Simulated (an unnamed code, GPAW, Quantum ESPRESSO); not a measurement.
# Angle-resolved view of monolayer H-TaSe2, part 6 of 10

Wanted: the bands by layer, the work function or ionisation potential, and valence spectra of monolayer H-TaSe2. The plain 1×1 cell leaves out the charge-density wave that the real sheet forms. Spin–orbit coupling is left out of the bands unless a step names it.

From the literature, measured:
- Band energy, upper non-dispersive band, below Fermi level: 0.3 eV (ARPES; MBE-grown monolayer on bilayer graphene; 10 K; Weak non-dispersive state, seen in the graphene K-point spectrum and overlapping graphene pi bands; charge density wave phase). “Controlling structure and interfacial interaction of monolayer TaSe2 on bilayer graphene”, 2024, pmc:11018566.
- Band energy, first non-dispersive CDW state, below Fermi level: 0.3 eV (ARPES; MBE monolayer on bilayer graphene; Weak non-dispersive feature seen near graphene K point, overlapping graphene pi bands; charge-density-wave phase on a substrate.). “Controlling structure and interfacial interaction of monolayer TaSe2 on bilayer graphene”, 2024, arxiv:2407.19207.

unnamed code, Quantum ESPRESSO 7.5 and GPAW 26.7.0; DFT, LDA, plane-wave PAW, default files, scalar-relativistic (the session's first sound run).

So far, work function, upper face (eV): step 3 (relaxing the atoms, LDA) 5.52; step 4 (bands by layer, LDA) 5.62; step 6 (Quantum ESPRESSO: planar potential) 5.63.

## (7) Projected DOS and spectra

Level of this step: DFT, LDA, plane waves, ultrasoft GBRV pseudopotentials, scalar-relativistic (Quantum ESPRESSO).

projwfc.x splits the states by atom and shell, which the spectra need, since each shell has its own cross section.

File projwfc.in:

```
&projwfc
  prefix = 'pes'
  outdir = './tmp'
  filpdos = 'pes'
  ngauss = 0
  degauss = 0.00882
  DeltaE = 0.05
  Emin = -30.3
  Emax = 11.7
/
```

Command:

```
$ OMP_NUM_THREADS=1 mpirun -n 8 projwfc.x -in projwfc.in > projwfc.out
```

Log:

```text
[banner, memory and clock lines left out]
Program PROJWFC v.7.5 starts

          URL

     ./tmp/pes.save/

     IMPORTANT: XC functional enforced from input :
     Exchange-correlation= PZ
                           (   1   1   0   0   0   0   0)
     Any further DFT definition will be discarded
     Please, verify this is what you really want

     negative rho (up, down):  4.820E-02 4.820E-02

     Adding external electric field

     Computed dipole along edir(3) :
        Dipole                0.0000 Ry au,          0.0000 Debye
        Dipole field          0.0000 Ry au,

        Potential amp.       -0.0000 Ry
        Total length         33.4651 bohr

     Adding external electric field

     Computed dipole along edir(3) :
        Dipole                0.0000 Ry au,          0.0000 Debye
        Dipole field          0.0000 Ry au,

        Potential amp.       -0.0000 Ry
        Total length         33.4651 bohr

     Gaussian broadening (read from input): ngauss,degauss=   0    0.008820

     Calling projwave ....
     one sub-group per band group will be used

     linear algebra parallelized on   4 procs

  Problem Sizes
  natomwfc =           21
  nx       =           11
  nbnd     =           21
  nkstot   =          148
  npwx     =          673
  nkb      =           61

     Atomic states used for projection
     (read from pseudopotential files):

     state #   1: atom   1 (Se ), wfc  1 (l=0 m= 1)
     state #   2: atom   1 (Se ), wfc  2 (l=1 m= 1)
     state #   3: atom   1 (Se ), wfc  2 (l=1 m= 2)
     state #   4: atom   1 (Se ), wfc  2 (l=1 m= 3)
     state #   5: atom   2 (Ta ), wfc  1 (l=0 m= 1)
     state #   6: atom   2 (Ta ), wfc  2 (l=1 m= 1)
     state #   7: atom   2 (Ta ), wfc  2 (l=1 m= 2)
     state #   8: atom   2 (Ta ), wfc  2 (l=1 m= 3)
     state #   9: atom   2 (Ta ), wfc  3 (l=2 m= 1)
     state #  10: atom   2 (Ta ), wfc  3 (l=2 m= 2)
     state #  11: atom   2 (Ta ), wfc  3 (l=2 m= 3)
     state #  12: atom   2 (Ta ), wfc  3 (l=2 m= 4)
     state #  13: atom   2 (Ta ), wfc  3 (l=2 m= 5)
     state #  14: atom   2 (Ta ), wfc  4 (l=0 m= 1)
     state #  15: atom   2 (Ta ), wfc  5 (l=1 m= 1)
     state #  16: atom   2 (Ta ), wfc  5 (l=1 m= 2)
     state #  17: atom   2 (Ta ), wfc  5 (l=1 m= 3)
     state #  18: atom   3 (Se ), wfc  1 (l=0 m= 1)
     state #  19: atom   3 (Se ), wfc  2 (l=1 m= 1)
     state #  20: atom   3 (Se ), wfc  2 (l=1 m= 2)
     state #  21: atom   3 (Se ), wfc  2 (l=1 m= 3)

 k =   0.0000000000  0.0000000000  0.0000000000
==== e(   1) =   -68.12046 eV ====
     psi = 0.973*[#   5]+0.008*[#   2]+0.008*[#  19]+0.006*[#  14]+0.003*[#   9]
          +0.001*[#   1]+0.001*[#  18]
    |psi|^2 = 1.000
==== e(   2) =   -34.65595 eV ====
     psi = 0.977*[#   6]+0.008*[#  15]+0.004*[#   2]+0.004*[#  19]+0.003*[#   1]
          +0.003*[#  18]
    |psi|^2 = 1.000
==== e(   3) =   -34.52214 eV ====
     psi = 0.975*[#   8]+0.019*[#  17]+0.004*[#   7]+0.001*[#   4]+0.001*[#  21]

    |psi|^2 = 1.000
==== e(   4) =   -34.52214 eV ====
     psi = 0.975*[#   7]+0.019*[#  16]+0.004*[#   8]+0.001*[#   3]+0.001*[#  20]

    |psi|^2 = 1.000
==== e(   5) =   -14.61614 eV ====
     psi = 0.374*[#  14]+0.300*[#   1]+0.300*[#  18]+0.010*[#   5]+0.007*[#   2]
          +0.007*[#  19]+0.001*[#   9]
    |psi|^2 = 0.999
==== e(   6) =   -13.30953 eV ====
     psi = 0.401*[#  15]+0.291*[#   1]+0.291*[#  18]+0.015*[#   6]
    |psi|^2 = 0.999
==== e(   7) =    -5.96712 eV ====
     psi = 0.274*[#   9]+0.267*[#   2]+0.267*[#  19]+0.067*[#  14]+0.049*[#   1]
          +0.049*[#  18]+0.016*[#   5]
    |psi|^2 = 0.989
==== e(   8) =    -2.15211 eV ====
     psi = 0.587*[#  13]+0.174*[#   3]+0.174*[#  20]+0.034*[#  12]+0.010*[#   4]
          +0.010*[#  21]+0.004*[#  16]
    |psi|^2 = 0.994
==== e(   9) =    -2.15211 eV ====
     psi = 0.587*[#  12]+0.174*[#   4]+0.174*[#  21]+0.034*[#  13]+0.010*[#   3]
          +0.010*[#  20]+0.004*[#  17]
    |psi|^2 = 0.994
==== e(  10) =    -1.98569 eV ====
     psi = 0.489*[#   2]+0.489*[#  19]+0.008*[#  15]+0.007*[#   6]
    |psi|^2 = 0.994
==== e(  11) =    -0.98530 eV ====
     psi = 0.299*[#  11]+0.181*[#  10]+0.159*[#   4]+0.159*[#  21]+0.096*[#   3]
          +0.096*[#  20]
    |psi|^2 = 0.992
==== e(  12) =    -0.98530 eV ====
     psi = 0.299*[#  10]+0.181*[#  11]+0.159*[#   3]+0.159*[#  20]+0.096*[#   4]
          +0.096*[#  21]
    |psi|^2 = 0.992
==== e(  13) =     0.29935 eV ====
     psi = 0.645*[#   9]+0.151*[#   2]+0.151*[#  19]+0.006*[#   1]+0.006*[#  18]

    |psi|^2 = 0.960
==== e(  14) =     3.22655 eV ====
     psi = 0.467*[#  11]+0.223*[#   4]+0.223*[#  21]+0.028*[#  10]+0.013*[#   3]
          +0.013*[#  20]
    |psi|^2 = 0.968
==== e(  15) =     3.22655 eV ====
     psi = 0.467*[#  10]+0.223*[#   3]+0.223*[#  20]+0.028*[#  11]+0.013*[#   4]
          +0.013*[#  21]
    |psi|^2 = 0.968
==== e(  16) =     3.35155 eV ====
     psi = 0.276*[#  13]+0.228*[#  20]+0.228*[#   3]+0.087*[#  12]+0.072*[#   4]
          +0.072*[#  21]+0.018*[#  16]+0.006*[#  17]
    |psi|^2 = 0.989
[...]
psi = 0.276*[#  12]+0.228*[#  21]+0.228*[#   4]+0.087*[#  13]+0.072*[#   3]
          +0.072*[#  20]+0.018*[#  17]+0.006*[#  16]
[...]
psi = 0.399*[#  14]+0.105*[#   1]+0.105*[#  18]+0.041*[#   2]+0.041*[#  19]
          +0.037*[#   9]
[...]
psi = 0.079*[#  15]+0.025*[#  18]+0.025*[#   1]
[...]
+0.002*[#  19]
[...]
k =   0.0000000000  0.0962250449  0.0000000000
[...]
+0.002*[#  14]
[...]
+0.003*[#  18]
[...]
psi = 0.978*[#   7]+0.019*[#  16]+0.001*[#   3]+0.001*[#  20]
[...]
+0.006*[#   2]+0.006*[#  19]+0.002*[#   4]+0.002*[#  21]+0.002*[#  12]
          +0.001*[#   9]
[...]
+0.048*[#  18]+0.015*[#   5]+0.003*[#  17]+0.002*[#  12]+0.001*[#   8]

[...]
+0.008*[#  18]+0.005*[#  17]+0.002*[#   9]
[...]
+0.016*[#  15]+0.004*[#   6]
[...]
psi = 0.594*[#  13]+0.195*[#   3]+0.195*[#  20]+0.010*[#  16]
[...]
psi = 0.479*[#  10]+0.257*[#   3]+0.257*[#  20]
[...]
+0.004*[#  15]+0.003*[#   6]+0.001*[#   1]+0.001*[#  18]
[...]
+0.007*[#   1]+0.007*[#  18]+0.005*[#   4]+0.005*[#  21]
[...]
+0.020*[#  19]+0.016*[#   1]+0.016*[#  18]+0.006*[#   9]+0.001*[#  17]

[...]
+0.019*[#  15]+0.004*[#   2]+0.004*[#  19]
[...]
+0.002*[#  12]+0.002*[#   2]+0.002*[#  19]
[...]
+0.001*[#   2]+0.001*[#  19]
[...]
psi = 0.978*[#   7]+0.015*[#  16]+0.003*[#   3]+0.003*[#  20]
[...]
+0.037*[#  19]+0.011*[#   1]+0.011*[#  18]+0.004*[#   6]
[...]
psi = 0.471*[#  10]+0.262*[#   3]+0.262*[#  20]
[...]
+0.018*[#   1]+0.018*[#  18]+0.008*[#  15]+0.006*[#   6]
[...]
psi = 0.764*[#  13]+0.107*[#   3]+0.107*[#  20]+0.004*[#  16]
[...]
+0.060*[#  18]+0.027*[#   4]+0.027*[#  21]
[...]
psi = 0.511*[#  10]+0.235*[#   3]+0.235*[#  20]
[...]
k =   0.0000000000  0.4811252243  0.0000000000
[...]
+0.004*[#  12]+0.001*[#   2]+0.001*[#  19]
[...]
psi = 0.978*[#   7]+0.014*[#  16]+0.004*[#   3]+0.004*[#  20]
[...]
+0.017*[#  19]+0.013*[#   1]+0.013*[#  18]+0.006*[#   6]
[...]
psi = 0.470*[#  10]+0.263*[#   3]+0.263*[#  20]
[...]
+0.020*[#   1]+0.020*[#  18]+0.008*[#  15]+0.004*[#   6]
[...]
psi = 0.901*[#  13]+0.043*[#   3]+0.043*[#  20]+0.003*[#  16]
[...]
psi = 0.509*[#  10]+0.234*[#   3]+0.234*[#  20]
[...]
psi = 0.022*[#  15]+0.005*[#   4]+0.005*[#  21]+0.002*[#  11]
[...]
k =   0.0000000000 -0.5773502691  0.0000000000
[...]
psi = 0.978*[#   6]+0.008*[#   4]+0.008*[#  21]+0.004*[#  15]
[...]
psi = 0.979*[#   7]+0.014*[#  16]+0.004*[#   3]+0.004*[#  20]
[...]
psi = 0.397*[#   1]+0.397*[#  18]+0.182*[#  11]+0.022*[#  15]
[...]
+0.013*[#  19]+0.013*[#   1]+0.013*[#  18]+0.007*[#   6]
[...]
psi = 0.469*[#  10]+0.263*[#   3]+0.263*[#  20]
[...]
+0.021*[#   1]+0.021*[#  18]+0.007*[#  15]+0.003*[#   6]
[...]
psi = 0.955*[#  13]+0.018*[#   3]+0.018*[#  20]+0.002*[#  16]
[...]
+0.003*[#   1]+0.003*[#   2]+0.003*[#  18]+0.003*[#  19]
[...]
psi = 0.507*[#  10]+0.234*[#   3]+0.234*[#  20]
[...]
+0.047*[#  12]+0.033*[#  14]+0.003*[#   4]+0.003*[#  21]
[...]
+0.015*[#   4]+0.003*[#   1]+0.003*[#  18]+0.002*[#   6]
[...]
k =   0.0833333333  0.0481125224  0.0000000000
[...]
k =   0.0833333333  0.1443375673  0.0000000000
[...]
k =   0.0833333333  0.2405626121  0.0000000000
[...]
k =   0.0833333333  0.3367876570  0.0000000000
[...]
k =   0.0833333333  0.4330127019  0.0000000000
[...]
k =   0.0833333333  0.5292377467  0.0000000000
[...]
psi = 0.978*[#   6]+0.007*[#   4]+0.007*[#  21]+0.004*[#  15]
[...]
k =   0.0833333333 -0.5292377467  0.0000000000
[...]
psi = 0.978*[#   6]+0.007*[#   4]+0.007*[#  21]+0.004*[#  15]
[...]
k =   0.0833333333 -0.4330127018  0.0000000000
[...]
k =   0.0833333333 -0.3367876570  0.0000000000
[...]
k =   0.0833333333 -0.2405626121  0.0000000000
[...]
k =   0.0833333333 -0.1443375673  0.0000000000
[...]
k =   0.0833333333 -0.0481125224  0.0000000000
[...]
k =   0.1666666667  0.0962250449  0.0000000000
[...]
k =   0.1666666667  0.1924500897  0.0000000000
[...]
+0.063*[#   3]+0.063*[
[... cut ...]
[...]
k =   0.4166666667  0.3367876571  0.0000000000
[...]
+0.006*[#  21]+0.005*[#  17]+0.003*[#   1]+0.003*[#  18]
[...]
+0.007*[#  21]+0.004*[#   9]+0.001*[#   3]+0.001*[#  20]
[...]
+0.007*[#   3]+0.007*[#  20]+0.002*[#   1]+0.002*[#  18]
[...]
k =   0.4166666667  0.4330127019  0.0000000000
[...]
+0.002*[#   4]+0.002*[#  21]+0.002*[#  13]
[...]
+0.002*[#   1]+0.002*[#  18]+0.002*[#  17]+0.002*[#  12]
[...]
+0.003*[#  21]+0.002*[#  16]+0.001*[#   3]+0.001*[#  20]
[...]
+0.014*[#  14]+0.013*[#  17]+0.001*[#   7]
[...]
+0.005*[#  17]+0.003*[#  16]
[...]
+0.007*[#  18]+0.006*[#   4]+0.006*[#  21]+0.004*[#  17]
[...]
+0.066*[#  20]+0.005*[#  15]+0.002*[#   1]+0.002*[#  18]
[...]
+0.005*[#   9]+0.002*[#   2]+0.002*[#  19]
[...]
k =   0.4166666667  0.5292377468  0.0000000000
[...]
+0.003*[#   4]+0.003*[#  21]
[...]
+0.003*[#  16]+0.002*[#   1]+0.002*[#  18]
[...]
+0.003*[#   8]
[...]
+0.002*[#  19]+0.001*[#   7]
[...]
+0.001*[#   7]
[...]
+0.001*[#   8]
[...]
+0.002*[#   1]+0.002*[#  18]
[...]
+0.010*[#  15]+0.002*[#   6]
[...]
+0.006*[#   2]+0.006*[#  19]
[...]
+0.005*[#  21]+0.001*[#  17]+0.001*[#   5]
[...]
+0.001*[#  15]
[...]
+0.014*[#  16]+0.013*[#   9]+0.009*[#   1]+0.009*[#  18]+0.005*[#   3]
          +0.005*[#  20]+0.001*[#   4]+0.001*[#  21]
[...]
+0.054*[#  18]+0.010*[#   4]+0.010*[#  21]+0.003*[#  15]+0.002*[#   3]
          +0.002*[#  20]
[...]
+0.034*[#  21]+0.031*[#  17]+0.023*[#   9]+0.015*[#  16]+0.011*[#   5]
          +0.007*[#   2]+0.007*[#  19]+0.003*[#  12]
[...]
+0.029*[#  21]+0.015*[#  12]+0.012*[#   2]+0.012*[#  19]+0.007*[#   3]
          +0.007*[#  20]+0.006*[#   9]+0.005*[#   1]+0.005*[#  18]+0.004*[#   5]
          +0.001*[#   8]
[...]
psi = 0.018*[#  15]+0.015*[#  11]+0.010*[#  10]+0.004*[#   2]+0.004*[#  19]
          +0.001*[#   1]+0.001*[#  18]
    |psi|^2 = 0.057
==== e(  21) =     8.74855 eV ====
     psi = 0.184*[#  16]+0.091*[#  17]+0.037*[#  14]+0.023*[#   1]+0.023*[#  18]
          +0.014*[#  12]+0.012*[#   2]+0.012*[#  19]+0.009*[#   3]+0.009*[#  20]
          +0.004*[#  13]+0.004*[#   9]+0.001*[#   4]+0.001*[#  21]
    |psi|^2 = 0.425

 k =   0.4166666667  0.6254627916  0.0000000000
==== e(   1) =   -68.10706 eV ====
     psi = 0.970*[#   5]+0.011*[#  14]+0.004*[#   3]+0.004*[#  16]+0.004*[#  20]
          +0.003*[#   4]+0.003*[#  21]
    |psi|^2 = 1.000
==== e(   2) =   -34.75242 eV ====
     psi = 0.859*[#   7]+0.115*[#   8]+0.006*[#   2]+0.006*[#  19]+0.003*[#  12]
          +0.003*[#  16]+0.002*[#   1]+0.002*[#  18]
    |psi|^2 = 1.000
==== e(   3) =   -34.66682 eV ====
     psi = 0.863*[#   8]+0.117*[#   7]+0.005*[#  13]+0.002*[#   4]+0.002*[#  21]
          +0.002*[#   3]+0.002*[#  17]+0.002*[#  20]+0.001*[#   2]+0.001*[#  19]

    |psi|^2 = 1.000
==== e(   4) =   -34.59240 eV ====
     psi = 0.975*[#   6]+0.007*[#  15]+0.006*[#   3]+0.006*[#  20]+0.003*[#   4]
          +0.003*[#  21]
    |psi|^2 = 1.000
==== e(   5) =   -12.60477 eV ====
     psi = 0.361*[#   1]+0.361*[#  18]+0.126*[#  16]+0.047*[#  13]+0.046*[#  17]
          +0.028*[#  12]+0.008*[#   7]+0.008*[#  14]+0.004*[#   2]+0.004*[#  19]
          +0.003*[#   8]
    |psi|^2 = 1.000
==== e(   6) =   -12.45337 eV ====
     psi = 0.405*[#   1]+0.404*[#  18]+0.121*[#  10]+0.058*[#  11]+0.009*[#  15]

    |psi|^2 = 1.000
==== e(   7) =    -5.31627 eV ====
```

This step gave:

```
share of occupied states in no projected shell : 0.0052 of the occupied states in the window
DOS at the Fermi level                         : 2.635 states/eV/cell
```

[end of part 6 of 10]

[Logs are printed without paths, hosts, clocks, repeated set-up lines and the standing remarks that a program may print on its own settings, such as how far it seeks lower states.]

[Hosts, paths, dates, database ids (printed as entryN), source tags and the programs' standing remarks are cut or masked in the printed files.]

[Maps of the electrostatic potential energy from the unnamed code leave out the sawtooth potential of an applied field or a dipole correction, so their vacuum need not be flat; work functions include it.]
